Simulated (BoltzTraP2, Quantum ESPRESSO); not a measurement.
# Strain and the band edges of C (Diamond)

Aim: how do the band edges of C (Diamond) move and split under small strains?

Program: Quantum ESPRESSO 7.5. Level of theory: DFT PBE, scalar-relativistic, plane waves, PseudoDojo norm-conserving pseudopotentials. Results are calculated unless marked as measured.

**1. Starting point**

It takes space group Fd-3m (No. 227, cubic). Conventional cell: a = 3.567 Å, b = 3.567 Å, c = 3.567 Å, α = 90.00°, β = 90.00°, γ = 90.00°. Nearest to C lie 4 C at 1.54 Å.

**2. Ground state**

The self-consistent density of the unstrained cell, on which its band runs build.

File scf.in:

```
 &control
    calculation='scf',
    prefix='x',
    outdir='./tmp',
    pseudo_dir='./pseudo',
    tprnfor=.true.,
    tstress=.true.,
 /
 &system
    ibrav=0,
    nat=2,
    ntyp=1,
    ecutwfc=82.0,
    occupations='fixed',
    nbnd=6,
 /
 &electrons
    conv_thr=1.0d-12,
    mixing_beta=0.7,
    electron_maxstep=100,
 /
ATOMIC_SPECIES
 C      12.0110  C.upf
CELL_PARAMETERS angstrom
     0.000000000    1.783370000    1.783370000
     1.783370000    0.000000000    1.783370000
     1.783370000    1.783370000    0.000000000
ATOMIC_POSITIONS crystal
 C      0.500000000   0.500000000   0.500000000
 C      0.750000000   0.750000000   0.750000000
K_POINTS automatic
 12 12 12 0 0 0
```

Run with:

```
OMP_NUM_THREADS=1 mpirun -n 8 pw.x -nk 8 -in scf.in > scf.out
```

Output:

```text
Program PWSCF v.7.5

     This program is part of the open-source Quantum ESPRESSO suite
     for quantum simulation of materials; please cite
         "P. Giannozzi et al., J. Phys.:Condens. Matter 21 395502 (2009);
         "P. Giannozzi et al., J. Phys.:Condens. Matter 29 465901 (2017);
         "P. Giannozzi et al., J. Chem. Phys. 152 154105 (2020);
     in publications or presentations arising from this work. More details at

     Message from routine setup:
[...]
Total force =     0.000000     Total SCF correction =     0.000000

     Computing stress (Cartesian axis) and pressure

          total   stress  (Ry/bohr**3)                   (kbar)     P=       18.49
[...]
-0.00000000   0.00012568  -0.00000000           -0.00       18.49       -0.00
  -0.00000000  -0.00000000   0.00012568           -0.00       -0.00       18.49

     Writing all to output data dir ./tmp/x.save/ :
     XML data file, charge density, pseudopotentials, collected wavefunctions

   JOB DONE.
[key lines of the parts left out:]
!    total energy              =     -24.07574893 Ry
convergence has been achieved in   9 iterations
```

Run time: 1.5 s. Hardware: 8 MPI ranks of Arm Neoverse V2, shared host; peak memory 0.08 GiB; 11 s of CPU time.

Numbers from this step:

| Property | Result |
| --- | --- |
| free energy | -327.5673 eV |
| energy per atom | -163.7836 eV |
| volume per atom | 5.672 Å³ |
| pressure | 1.849 GPa |
| gap on the ground-state mesh | 4.207 eV |

At this level the gap is 4.21 eV on the k-mesh of the self-consistent run, which can miss the band edges.

**3. Curvature at the band edges**

The curvature is taken from levels at small steps around each extremum, in 13 directions and at two step lengths.

File bands.in:

```
 &control
  verbosity = 'high'
    calculation='bands',
    prefix='x',
    outdir='./tmp',
    pseudo_dir='./pseudo',
 /
 &system
  nbnd = 12
    ibrav=0,
    nat=2,
    ntyp=1,
    ecutwfc=82.0,
    occupations='fixed',
 /
 &electrons
  diago_full_acc = .true.
  diago_thr_init = 1.0d-9
    conv_thr=1.0d-12,
    mixing_beta=0.7,
    electron_maxstep=100,
 /
ATOMIC_SPECIES
 C      12.0110  C.upf
CELL_PARAMETERS angstrom
     0.000000000    1.783370000    1.783370000
     1.783370000    0.000000000    1.783370000
     1.783370000    1.783370000    0.000000000
ATOMIC_POSITIONS crystal
 C      0.500000000   0.500000000   0.500000000
 C      0.750000000   0.750000000   0.750000000
K_POINTS crystal
 106
   0.000000000  0.361703862  0.361703862 1
   0.000000000  0.373057148  0.373057148 1
   0.011353286  0.361703862  0.373057148 1
   0.011353286  0.373057148  0.361703862 1
   0.008027986  0.369731848  0.377759833 1
  -0.008027986  0.369731848  0.361703862 1
   0.008027986  0.377759833  0.369731848 1
  -0.008027986  0.361703862  0.369731848 1
      [... 98 more points cut here ...]
```

Run with:

```
OMP_NUM_THREADS=1 mpirun -n 8 pw.x -nk 8 -in bands.in > bands.out
```

Output:

```text
[banner, memory and clock lines left out]
Program PWSCF v.7.5

     Atomic positions and unit cell read from directory:
     ./tmp/x.save/

     Message from routine setup:
     using ibrav=0 with symmetry is DISCOURAGED, use correct ibrav instead

     G-vector sticks info

     bravais-lattice index     =            0
     lattice parameter (alat)  =       4.7660  a.u.
     unit-cell volume          =      76.5510 (a.u.)^3
     number of atoms/cell      =            2
     number of atomic types    =            1
     number of electrons       =         8.00
[...]
35.2415  36.8020  46.7358  47.6154

          k = 0.5115 0.0161-0.0000 (   966 PWs)   bands (ev):

    -3.4142   5.2125   7.7151   7.7261  17.5640  20.4824  28.1545  28.1756
    35.0930  36.7319  46.2399  47.7893

          k = 0.5115 0.0000 0.0161 (   966 PWs)   bands (ev):

    -3.4142   5.2125   7.7151   7.7261  17.5640  20.4824  28.1545  28.1756
    35.0930  36.7319  46.2399  47.7893

     [... levels at further points cut ...]
          k = 0.0070-0.0070-0.0070 (   941 PWs)   bands (ev):

    -8.1276  13.3389  13.3539  13.3539  18.9897  18.9897  18.9960  26.6908
    32.6598  40.0856  40.0856  40.9755

     XML data file, pseudopotentials, collected wavefunctions
```

The job ended after 1.8 s (8 MPI ranks; peak memory 0.09 GiB; 13 s of CPU time).

Numbers from this step:

| Item | Value |
| --- | --- |
| gap | 4.184 eV |
| least direct gap at the extrema | 5.624 eV |

Principal masses from central differences at 0.008 and 0.03 1/Å; none where several bands meet, where no mass tensor could be fitted or where the gap at the point is too small for a parabola; 0.04 and 0.08 1/Å away from Γ, where the plane-wave count jumps with k. Band extrema:

| band | point | k1 | k2 | k3 | valleys in the zone | degeneracy | E - E_VBM (eV) | direct gap there (eV) | m1 (m_e) | m2 (m_e) | m3 (m_e) | DOS mass of one valley (m_e) | conductivity mass (m_e) | non-parabolicity (1/eV) |
| --- | --- | --- | --- | --- | --- | --- | --- | --- | --- | --- | --- | --- | --- | --- |
| conduction | Γ-X 0.72 | 0 | 0.3617 | 0.3617 | 6 | 1 | 4.184 | 9.815 | 0.291 | 0.291 | 1.64 | 0.517 | 0.4 | - |
| valence | Γ | 0 | 0 | 0 | 1 | 3 | 0 | 5.624 | - | - | - | - | - | - |

The refined gap is 4.184 eV, 22 meV under the value on the ground-state mesh, which misses an extremum. The valence top is threefold here, which spin–orbit coupling would split.

**4. Ground state of the strained cell: uniform, +1 %**

Uniform scaling of the cell gives the volume potentials and the stiffness against it.

The cell differs from the one that the last finished run ended in (a 2.522 → 2.547 Å, b 2.522 → 2.547 Å, c 2.522 → 2.547 Å).

scf.in, as its differences from that of step 2:

```diff
@@ -17,3 +17,3 @@
  &electrons
-    conv_thr=1.0d-12,
+    conv_thr=1.0d-10,
     mixing_beta=0.7,
@@ -24,5 +24,5 @@
 CELL_PARAMETERS angstrom
-     0.000000000    1.783370000    1.783370000
-     1.783370000    0.000000000    1.783370000
-     1.783370000    1.783370000    0.000000000
+     0.000000000    1.801203700    1.801203700
+     1.801203700    0.000000000    1.801203700
+     1.801203700    1.801203700    0.000000000
 ATOMIC_POSITIONS crystal
@@ -31,2 +31,2 @@
 K_POINTS automatic
- 12 12 12 0 0 0
+ 8 8 8 0 0 0
```

Run with:

```
OMP_NUM_THREADS=1 mpirun -n 8 pw.x -nk 8 -in scf.in > scf.out
```

Output:

```text
[banner, memory and clock lines left out]
Program PWSCF v.7.5

     Message from routine setup:
     using ibrav=0 with symmetry is DISCOURAGED, use correct ibrav instead

     G-vector sticks info

     bravais-lattice index     =            0
     lattice parameter (alat)  =       4.8137  a.u.
     unit-cell volume          =      78.8706 (a.u.)^3
     number of atoms/cell      =            2
     number of atomic types    =            1
     number of electrons       =         8.00
[...]
atom    2 type  1   force =     0.00000000    0.00000000    0.00000000

     Total force =     0.000000     Total SCF correction =     0.000000

     Computing stress (Cartesian axis) and pressure

          total   stress  (Ry/bohr**3)                   (kbar)     P=     -105.79
[...]
0.00000000  -0.00071913   0.00000000            0.00     -105.79        0.00
   0.00000000   0.00000000  -0.00071913            0.00        0.00     -105.79

     XML data file, charge density, pseudopotentials, collected wavefunctions
[key lines of the parts left out:]
!    total energy              =     -24.07501150 Ry
convergence has been achieved in   7 iterations
```

Elapsed: 1 s, on 8 MPI ranks; peak memory 0.22 GiB.

A gap read on the k-mesh alone can miss the band edges.

**5. Strained cell: uniform, +1 %**

The levels at the band extrema in this cell.

File bands.in:

```
 &control
  verbosity = 'high'
    calculation='bands',
    prefix='x',
    outdir='./tmp',
    pseudo_dir='./pseudo',
 /
 &system
  nbnd = 12
    ibrav=0,
    nat=2,
    ntyp=1,
    ecutwfc=82.0,
    occupations='fixed',
 /
 &electrons
  diago_full_acc = .true.
  diago_thr_init = 1.0d-9
    conv_thr=1.0d-10,
    mixing_beta=0.7,
    electron_maxstep=100,
 /
ATOMIC_SPECIES
 C      12.0110  C.upf
CELL_PARAMETERS angstrom
     0.000000000    1.801203700    1.801203700
     1.801203700    0.000000000    1.801203700
     1.801203700    1.801203700    0.000000000
ATOMIC_POSITIONS crystal
 C      0.500000000   0.500000000   0.500000000
 C      0.750000000   0.750000000   0.750000000
K_POINTS crystal
 4
   0.000000000  0.361703862  0.361703862 1
   0.361703862  0.000000000  0.361703862 1
   0.361703862  0.361703862  0.000000000 1
   0.000000000  0.000000000  0.000000000 1
```

Run with:

```
OMP_NUM_THREADS=1 mpirun -n 8 pw.x -nk 8 -in bands.in > bands.out
```

Output:

```text
[banner, memory and clock lines left out]
Program PWSCF v.7.5

     Atomic positions and unit cell read from directory:
     ./tmp/x.save/

     Message from routine setup:
     using ibrav=0 with symmetry is DISCOURAGED, use correct ibrav instead

     Message from routine divide_et_impera:
     suboptimal parallelization: some nodes have no k-points

     G-vector sticks info

     bravais-lattice index     =            0
     lattice parameter (alat)  =       4.8137  a.u.
     unit-cell volume          =      78.8706 (a.u.)^3
     number of atoms/cell      =            2
[...]
-3.6529   4.7878   7.3576   7.3576  16.9408  19.8331  27.2687  27.2687
    33.9661  35.7380  45.3508  46.6956

          k =-0.0000 0.5115 0.0000 (  1006 PWs)   bands (ev):

    -3.6529   4.7878   7.3576   7.3576  16.9408  19.8331  27.2687  27.2687
    33.9661  35.7380  45.3508  46.6956

          k = 0.0000-0.0000 0.5115 (  1006 PWs)   bands (ev):

    -3.6529   4.7878   7.3576   7.3576  16.9408  19.8331  27.2687  27.2687
    33.9661  35.7380  45.3508  46.6956

          k = 0.0000 0.0000 0.0000 (   965 PWs)   bands (ev):

    -8.2654  12.8259  12.8259  12.8259  18.3661  18.3661  18.3661  25.4788
    31.7449  39.3459  39.3459  40.1181

     XML data file, pseudopotentials, collected wavefunctions
```

Wall time 0.75 s (8 MPI ranks); peak memory 0.22 GiB; 5.2 s of CPU time.

From the highest filled level of the list; bands 1 to 4 are filled. Levels at the listed points:

| k1 | k2 | k3 | band 2 (eV) | band 3 (eV) | band 4 (eV) | band 5 (eV) | band 6 (eV) | band 7 (eV) |
| --- | --- | --- | --- | --- | --- | --- | --- | --- |
| 0 | 0.3617 | 0.3617 | -8.038 | -5.468 | -5.468 | 4.115 | 7.007 | 14.44 |
| 0.3617 | 0 | 0.3617 | -8.038 | -5.468 | -5.468 | 4.115 | 7.007 | 14.44 |
| 0.3617 | 0.3617 | 0 | -8.038 | -5.468 | -5.468 | 4.115 | 7.007 | 14.44 |
| 0 | 0 | 0 | 0 | 0 | 0 | 5.54 | 5.54 | 5.54 |

**6. Ground state of the strained cell: uniform, -1 %**

The same strain reversed: the difference of the two runs gives the linear term.

The cell differs from the one that the last finished run ended in (a 2.547 → 2.497 Å, b 2.547 → 2.497 Å, c 2.547 → 2.497 Å).

scf.in, as its differences from that of step 4:

```diff
@@ -24,5 +24,5 @@
 CELL_PARAMETERS angstrom
-     0.000000000    1.801203700    1.801203700
-     1.801203700    0.000000000    1.801203700
-     1.801203700    1.801203700    0.000000000
+     0.000000000    1.765536300    1.765536300
+     1.765536300    0.000000000    1.765536300
+     1.765536300    1.765536300    0.000000000
 ATOMIC_POSITIONS crystal
```

Run with:

```
OMP_NUM_THREADS=1 mpirun -n 8 pw.x -nk 8 -in scf.in > scf.out
```

Output:

```text
[banner, memory and clock lines left out]
Program PWSCF v.7.5

     Message from routine setup:
     using ibrav=0 with symmetry is DISCOURAGED, use correct ibrav instead

     G-vector sticks info

     bravais-lattice index     =            0
     lattice parameter (alat)  =       4.7184  a.u.
     unit-cell volume          =      74.2774 (a.u.)^3
     number of atoms/cell      =            2
     number of atomic types    =            1
     number of electrons       =         8.00
[...]
atom    2 type  1   force =    -0.00000000    0.00000000    0.00000000

     Total force =     0.000000     Total SCF correction =     0.000000

     Computing stress (Cartesian axis) and pressure

          total   stress  (Ry/bohr**3)                   (kbar)     P=      158.75
[...]
0.00000000   0.00107915   0.00000000            0.00      158.75        0.00
   0.00000000   0.00000000   0.00107915            0.00        0.00      158.75

     XML data file, charge density, pseudopotentials, collected wavefunctions
[key lines of the parts left out:]
!    total energy              =     -24.07431356 Ry
convergence has been achieved in   8 iterations
```

Run time: 1.1 s. Hardware: 8 MPI ranks; peak memory 0.22 GiB.

The run ends at a pressure of 15.88 GPa.

**7. Strained cell: uniform, -1 %**

bands.in, as its differences from that of step 5:

```diff
@@ -25,5 +25,5 @@
 CELL_PARAMETERS angstrom
-     0.000000000    1.801203700    1.801203700
-     1.801203700    0.000000000    1.801203700
-     1.801203700    1.801203700    0.000000000
+     0.000000000    1.765536300    1.765536300
+     1.765536300    0.000000000    1.765536300
+     1.765536300    1.765536300    0.000000000
 ATOMIC_POSITIONS crystal
```

Run with:

```
OMP_NUM_THREADS=1 mpirun -n 8 pw.x -nk 8 -in bands.in > bands.out
```

Output:

```text
[banner, memory and clock lines left out]
Program PWSCF v.7.5

     Atomic positions and unit cell read from directory:
     ./tmp/x.save/

     Message from routine setup:
     using ibrav=0 with symmetry is DISCOURAGED, use correct ibrav instead

     Message from routine divide_et_impera:
     suboptimal parallelization: some nodes have no k-points

     G-vector sticks info

     bravais-lattice index     =            0
     lattice parameter (alat)  =       4.7184  a.u.
     unit-cell volume          =      74.2774 (a.u.)^3
     number of atoms/cell      =            2
[...]
-3.1758   5.6598   8.1124   8.1124  18.1658  21.1127  29.1121  29.1121
    36.2573  37.7887  47.3721  48.9485

          k =-0.0000 0.5115 0.0000 (   934 PWs)   bands (ev):

    -3.1758   5.6598   8.1124   8.1124  18.1658  21.1127  29.1121  29.1121
    36.2573  37.7887  47.3721  48.9485

          k = 0.0000-0.0000 0.5115 (   934 PWs)   bands (ev):

    -3.1758   5.6598   8.1124   8.1124  18.1658  21.1127  29.1121  29.1121
    36.2573  37.7887  47.3721  48.9485

          k = 0.0000 0.0000 0.0000 (   941 PWs)   bands (ev):

    -7.9889  13.9110  13.9110  13.9110  19.6203  19.6203  19.6203  27.9379
    33.5978  41.1196  41.1196  41.8853

     XML data file, pseudopotentials, collected wavefunctions
```

Elapsed: 0.76 s, on 8 MPI ranks; peak memory 0.22 GiB; 5.2 s of CPU time.

From the highest filled level of the list; bands 1 to 4 are filled. Levels at the listed points:

| k1 | k2 | k3 | band 2 (eV) | band 3 (eV) | band 4 (eV) | band 5 (eV) | band 6 (eV) | band 7 (eV) |
| --- | --- | --- | --- | --- | --- | --- | --- | --- |
| 0 | 0.3617 | 0.3617 | -8.251 | -5.799 | -5.799 | 4.255 | 7.202 | 15.2 |
| 0.3617 | 0 | 0.3617 | -8.251 | -5.799 | -5.799 | 4.255 | 7.202 | 15.2 |
| 0.3617 | 0.3617 | 0 | -8.251 | -5.799 | -5.799 | 4.255 | 7.202 | 15.2 |
| 0 | 0 | 0 | 0 | 0 | 0 | 5.709 | 5.709 | 5.709 |

**8. Ground state of the strained cell: along z, +1 %**

A stretch along z lowers the symmetry: it can split degenerate edges and shift valleys on the z axis against those on x and y.

The cell differs from the one that the last finished run ended in (a 2.497 → 2.535 Å, b 2.497 → 2.535 Å, c 2.497 → 2.522 Å, γ 60.0 → 59.7°).

scf.in, as its differences from that of step 6:

```diff
@@ -24,5 +24,5 @@
 CELL_PARAMETERS angstrom
-     0.000000000    1.765536300    1.765536300
-     1.765536300    0.000000000    1.765536300
-     1.765536300    1.765536300    0.000000000
+     0.000000000    1.783370000    1.801203700
+     1.783370000    0.000000000    1.801203700
+     1.783370000    1.783370000    0.000000000
 ATOMIC_POSITIONS crystal
```

Run with:

```
OMP_NUM_THREADS=1 mpirun -n 8 pw.x -nk 8 -in scf.in > scf.out
```

Output:

```text
[banner, memory and clock lines left out]
Program PWSCF v.7.5

     Message from routine setup:
     using ibrav=0 with symmetry is DISCOURAGED, use correct ibrav instead

     G-vector sticks info

     bravais-lattice index     =            0
     lattice parameter (alat)  =       4.7899  a.u.
     unit-cell volume          =      77.3165 (a.u.)^3
     number of atoms/cell      =            2
     number of atomic types    =            1
     number of electrons       =         8.00
[...]
atom    2 type  1   force =     0.00000000    0.00000000    0.00000000

     Total force =     0.000000     Total SCF correction =     0.000000

     Computing stress (Cartesian axis) and pressure

          total   stress  (Ry/bohr**3)                   (kbar)     P=      -24.44
[...]
0.00000000   0.00004388  -0.00000000            0.00        6.45       -0.00
  -0.00000000   0.00000000  -0.00058614           -0.00        0.00      -86.22

     XML data file, charge density, pseudopotentials, collected wavefunctions
[key lines of the parts left out:]
!    total energy              =     -24.07552279 Ry
convergence has been achieved in   8 iterations
```

The job ended after 1.3 s (8 MPI ranks; peak memory 0.22 GiB; 9.8 s of CPU time).

The run ends at a pressure of -2.44 GPa.

**9. Strained cell: along z, +1 %**

bands.in, as its differences from that of step 7:

```diff
@@ -25,5 +25,5 @@
 CELL_PARAMETERS angstrom
-     0.000000000    1.765536300    1.765536300
-     1.765536300    0.000000000    1.765536300
-     1.765536300    1.765536300    0.000000000
+     0.000000000    1.783370000    1.801203700
+     1.783370000    0.000000000    1.801203700
+     1.783370000    1.783370000    0.000000000
 ATOMIC_POSITIONS crystal
```

Run with:

```
OMP_NUM_THREADS=1 mpirun -n 8 pw.x -nk 8 -in bands.in > bands.out
```

Output:

```text
[banner, memory and clock lines left out]
Program PWSCF v.7.5

     Atomic positions and unit cell read from directory:
     ./tmp/x.save/

     Message from routine setup:
     using ibrav=0 with symmetry is DISCOURAGED, use correct ibrav instead

     Message from routine divide_et_impera:
     suboptimal parallelization: some nodes have no k-points

     G-vector sticks info

     bravais-lattice index     =            0
     lattice parameter (alat)  =       4.7899  a.u.
     unit-cell volume          =      77.3165 (a.u.)^3
     number of atoms/cell      =            2
[...]
-3.4669   5.1375   7.5475   7.5732  17.2634  20.2009  27.7437  28.0175
    34.7631  36.4592  45.9138  47.3347

          k =-0.0000 0.5141 0.0000 (   978 PWs)   bands (ev):

    -3.4669   5.1375   7.5475   7.5732  17.2634  20.2009  27.7437  28.0175
    34.7631  36.4592  45.9138  47.3347

          k = 0.0000-0.0000 0.5090 (   974 PWs)   bands (ev):

    -3.5563   4.9446   7.6942   7.6942  17.4980  20.3627  27.8464  27.8464
    34.5903  36.3011  46.1945  47.5299

          k = 0.0000 0.0000 0.0000 (   941 PWs)   bands (ev):

    -8.1754  13.0794  13.2306  13.2306  18.7361  18.7361  18.8601  26.2810
    32.3505  39.6494  40.1878  40.3447

     XML data file, pseudopotentials, collected wavefunctions
```

Wall time 0.75 s (8 MPI ranks); peak memory 0.22 GiB; 5.2 s of CPU time.

From the highest filled level of the list; bands 1 to 4 are filled. Levels at the listed points:

| k1 | k2 | k3 | band 2 (eV) | band 3 (eV) | band 4 (eV) | band 5 (eV) | band 6 (eV) | band 7 (eV) |
| --- | --- | --- | --- | --- | --- | --- | --- | --- |
| 0 | 0.3617 | 0.3617 | -8.093 | -5.683 | -5.657 | 4.033 | 6.97 | 14.51 |
| 0.3617 | 0 | 0.3617 | -8.093 | -5.683 | -5.657 | 4.033 | 6.97 | 14.51 |
| 0.3617 | 0.3617 | 0 | -8.286 | -5.536 | -5.536 | 4.267 | 7.132 | 14.62 |
| 0 | 0 | 0 | -0.1512 | 0 | 0 | 5.506 | 5.506 | 5.63 |

(Part 1 of 2 ends here.)

[Launcher and loader lines and one remark on files are left out of these logs.]

[Logs are printed without paths, hosts, clocks, repeated set-up lines and the standing remarks that a program may print on its own settings, such as how far it seeks lower states.]

[Hosts, paths, dates, database ids (printed as entryN), source tags and the programs' standing remarks are cut or masked in the printed files.]
